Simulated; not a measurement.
# Calculated records

## Convergence of a linear-scaling basis for amorphous Si (76 atoms)

The cell holds 76 atoms: 76 Si. Its edges and angles: a = 11.660 Å, b = 11.660 Å, c = 11.660 Å, α = 90.0°, β = 90.0°, γ = 90.0°. 76 atoms (76 Si) placed at random at 2.24 g/cm^3, melted at 2500 K for 10 ps at fixed volume with the modified Tersoff potential (Kumagai, Izumi, Hara and Sakai, Comput. Mater. Sci. 39, 457 (2007)). Quenched from 2500 K to 100 K at 50 K/ps and fixed volume, annealed at 700 K for 50 ps, held 5 ps, then minimised at fixed cell.

* method: Kohn-Sham DFT, PBE, PAW (set soft_2), plane waves (and 3 further levels or steps)
* program: unnamed code
* settings of one run: cutoff 420 eV, 1×1×1 k-mesh, Fermi-Dirac occupations, smearing width 0.025 eV, threads 4, repeats 1×1×1, PAW set soft 2
* cost: 11 runs, 8.4 min in all on 4 threads of Arm Neoverse V2, shared host (the runs of this entry)
* notes: One k-point samples the zone, so gaps and level spacings can miss the band edges. The Brillouin zone is sampled at Γ only, in a cell whose shortest periodic width is 12 Å, which is coarse for a cell with partly filled levels.
* free energy per atom: -635.5367 eV/atom
* pressure: -1.021 GPa
* r.m.s. force component: 0.2243 eV/Å
* wall time of the 11 DFT runs: 8.4 min

Against plane waves at 750 eV, the forces differ by 0.17 meV/Å (0.077 %) with support functions medium, and by 0.029 meV/Å in the closest run (support functions high). At 76 atoms the fastest of the runs at a preset level, support functions low, takes 1.9 times the time of plane waves, in 10 SCF cycles against 10.

[Hosts, paths, dates, database ids (printed as entryN), source tags and the programs' standing remarks are cut or masked in the printed files.]
